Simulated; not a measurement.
# Bands by layer and vacuum level of the (100) face of CsCl-type CaIn (slab Ca4In3), part 3 of 3

Aim: the bands that angle-resolved photoemission would see on the (100) face of CsCl-type CaIn (slab Ca4In3), and the vacuum level. Spin–orbit coupling is left out of the bands unless a step names it.

DFT, LDA, plane-wave PAW, default files, scalar-relativistic.

So far, work function, upper face (eV): step 3 (relaxing the atoms) 2.87; step 4 (bands by layer) 2.85.

## (5) Maps in the surface zone

Analysers record intensity over the zone at fixed energy, so the same weights are taken on a square grid of wave vectors.

File input.yaml:

```yaml
crystal:
  lattice:
    - [3.84336532, 0.0, 0.0]
    - [0.0, 3.84336532, 0.0]
    - [0.0, 0.0, 24.53009596]
  atoms:
    - { symbol: Ca, position: [1.0, 1.0, 0.721648647] }
    - { symbol: In, position: [0.5, 0.5, 0.6545221922] }
    - { symbol: Ca, position: [1.0, 1.0, 0.578339794] }
    - { symbol: In, position: [0.5, 0.5, 0.5] }
    - { symbol: Ca, position: [1.0, 1.0, 0.421660206] }
    - { symbol: In, position: [0.5, 0.5, 0.3454778078] }
    - { symbol: Ca, position: [1.0, 1.0, 0.278351353] }
kpoints:
  mp_grid: { grid: [10, 10, 1] }
scf:
  occupations: { method: fermi_dirac, width: 0.05 }
  n_extra_bands: 12
hamiltonian:
  xc: lda
  pseudopotentials: { kind: paw }
output:
  forces: true
  write_potential: true
  volumetric_format: []
  eigenstates:
    kpoints:
      - [0.3797457, 0.3797457, 0.0]
      - [0.4572775, 0.3797457, 0.0]
      - [-0.4651907, 0.3797457, 0.0]
      - [-0.3876589, 0.3797457, 0.0]
      - [-0.3101271, 0.3797457, 0.0]
      - [-0.2325953, 0.3797457, 0.0]
      # [... 37 more points ...]
      - [0.0, -0.0775318, 0.0]
      - [0.0, 0.0, 0.0]
    e_range: [-3.0, 1.5]
    unfold:
      supercell_matrix: [[1, 0, 0], [0, 1, 0], [0, 0, 1]]
      layers:
        axis: 3
        edges: [0.115287, 0.383569, 0.394782, 0.605218, 0.616431, 0.884713]
```

Started as:

```console
$ dft run input.yaml --threads 2 --pin off --max-ram 6144MiB --backend cpu --events-out ev --progress --plain --runs-dir out
```

Elapsed: 35 s, on 2 threads of Arm Neoverse V1, shared host; peak memory 0.74 GiB; 69 s of CPU time.

A(k, E = +0.00 eV), top over kx and ky. Zero: Fermi level; centre [0, 0, 0]; axes [1, 0, 0], [0, 1, 0].

Values in eV⁻¹, 12 rows by 16 columns, each cell a mean:
```
0.07 0.06 0.06 0.07 0.37 0.76 0.18 0.17 0.17 0.18 0.76 0.37 0.07 0.06 0.06 0.07
0.06 0.09 0.08 0.06 0.34 0.72 0.14 0.13 0.13 0.14 0.72 0.34 0.06 0.08 0.09 0.06
0.07 0.06 0.06 0.08 0.41 0.90 0.43 0.43 0.43 0.43 0.90 0.41 0.08 0.06 0.06 0.07
0.55 0.52 0.54 0.60 0.60 1.22 1.16 1.15 1.15 1.16 1.22 0.60 0.60 0.54 0.52 0.55
0.41 0.36 0.37 0.65 1.17 0.97 0.92 1.26 1.26 0.92 0.97 1.17 0.65 0.37 0.36 0.41
0.19 0.12 0.13 0.54 1.40 0.88 0.94 0.18 0.18 0.94 0.88 1.40 0.54 0.13 0.12 0.19
0.19 0.12 0.13 0.54 1.40 0.88 0.94 0.18 0.18 0.94 0.88 1.40 0.54 0.13 0.12 0.19
0.41 0.36 0.37 0.65 1.17 0.97 0.92 1.26 1.26 0.92 0.97 1.17 0.65 0.37 0.36 0.41
0.55 0.52 0.54 0.60 0.60 1.22 1.16 1.15 1.15 1.16 1.22 0.60 0.60 0.54 0.52 0.55
0.07 0.06 0.06 0.08 0.41 0.90 0.43 0.43 0.43 0.43 0.90 0.41 0.08 0.06 0.06 0.07
0.06 0.09 0.08 0.06 0.34 0.72 0.14 0.13 0.13 0.14 0.72 0.34 0.06 0.08 0.09 0.06
0.07 0.06 0.06 0.07 0.37 0.76 0.18 0.17 0.17 0.18 0.76 0.37 0.07 0.06 0.06 0.07
```
Columns: kx (Å⁻¹) from -1.01 to 1.01; rows upwards: ky (Å⁻¹) from -1.01 to 1.01.

A(k, E = -0.50 eV), top over kx and ky. Zero: Fermi level; centre [0, 0, 0]; axes [1, 0, 0], [0, 1, 0].

Values in eV⁻¹, 12 rows by 16 columns, each cell a mean:
```
0.07 0.06 0.06 0.18 0.60 0.63 0.31 0.24 0.24 0.31 0.63 0.60 0.18 0.06 0.06 0.07
0.06 0.05 0.05 0.24 0.83 0.65 0.26 0.22 0.22 0.26 0.65 0.83 0.24 0.05 0.05 0.06
0.14 0.19 0.19 0.21 0.59 0.72 0.39 0.30 0.30 0.39 0.72 0.59 0.21 0.19 0.19 0.14
0.58 0.84 0.81 0.63 1.03 1.93 0.34 0.18 0.18 0.34 1.93 1.03 0.63 0.81 0.84 0.58
0.44 0.45 0.43 0.54 0.68 1.55 0.80 0.42 0.42 0.80 1.55 0.68 0.54 0.43 0.45 0.44
0.25 0.25 0.23 0.31 0.18 0.32 0.40 0.16 0.16 0.40 0.32 0.18 0.31 0.23 0.25 0.25
0.25 0.25 0.23 0.31 0.18 0.32 0.40 0.16 0.16 0.40 0.32 0.18 0.31 0.23 0.25 0.25
0.44 0.45 0.43 0.54 0.68 1.55 0.80 0.42 0.42 0.80 1.55 0.68 0.54 0.43 0.45 0.44
0.58 0.84 0.81 0.63 1.03 1.93 0.34 0.18 0.18 0.34 1.93 1.03 0.63 0.81 0.84 0.58
0.14 0.19 0.19 0.21 0.59 0.72 0.39 0.30 0.30 0.39 0.72 0.59 0.21 0.19 0.19 0.14
0.06 0.05 0.05 0.24 0.83 0.65 0.26 0.22 0.22 0.26 0.65 0.83 0.24 0.05 0.05 0.06
0.07 0.06 0.06 0.18 0.60 0.63 0.31 0.24 0.24 0.31 0.63 0.60 0.18 0.06 0.06 0.07
```
Columns: kx (Å⁻¹) from -1.01 to 1.01; rows upwards: ky (Å⁻¹) from -1.01 to 1.01.

Levels are drawn here with a half width of 0.05 eV, so heights of A(k,E) don't compare between steps with other widths.

In the map at +0.00 eV the intensity peaks 0.54 Å⁻¹ from the map's centre (the map runs past the first zone), and 25 % of the points pass 30 % of that peak; the grid step of 0.13 Å⁻¹ is coarse against sharp contours.

## (6) What came out

```json
{
  "work function": "2.85 eV",
  "states held at the top": "2.06 eV at M (50 % on each face); 2.06 eV at M (50 % on each face)"
}
```

What this shows: The Fermi level of the (100) face of CsCl-type CaIn (slab Ca4In3) lies 2.85 eV below the vacuum. 2 levels of weight over 0.3 between −3.0 and 2.5 eV at the labelled points keep to the outer layers (over 36 % in the top region, under 6 % in the middle), as surface states do (in so thin a slab a quantum-well level with a node in the middle can look the same); of these the nearest to the zero is at 2.06 eV (M), an empty state that only inverse or two-photon photoemission would see. At 21.2 eV the valence spectrum has its highest listed peaks within 10.8 eV at 0.1 eV (Ca 3d*), 0.6 eV (Ca 3d*) and 1.4 eV (In 5p). At 1486.7 eV the valence spectrum has its highest listed peak within 13 eV at 1.4 eV (In 5p), and the deeper In 4d line at 14.2 eV is higher still (without the spin–orbit splitting that a measurement shows). The shell named is the one with most of the intensity, cross sections included, not always the one with most states there. In the main run, from 1486.7 eV towards hard X-rays the In 5s share grows by 21 points, as its cross section falls more slowly with photon energy than those of the shells it gains on. The structure comes from a computed Materials Project entry, not from a measurement. Semilocal functionals put filled localised shells such as In 4d too near the top of the filled states. Small or evenly spaced maxima in the DOS and spectra can be ripples of the k-mesh or the slab's few quantum-well levels. Spin–orbit coupling is left out, which matters for the heavy atoms here. The slab's own atoms span 10.9 Å, so bulk bands appear as a few quantum-well levels, and states of the two faces can mix.

[Logs are printed without paths, hosts, clocks, repeated set-up lines and the standing remarks that a program may print on its own settings, such as how far it seeks lower states.]

[Hosts, paths, dates, database ids (printed as entryN), source tags and the programs' standing remarks are cut or masked in the printed files.]

[Maps of the electrostatic potential energy from the program leave out the sawtooth potential of an applied field or a dipole correction, so their vacuum need not be flat; work functions include it.]
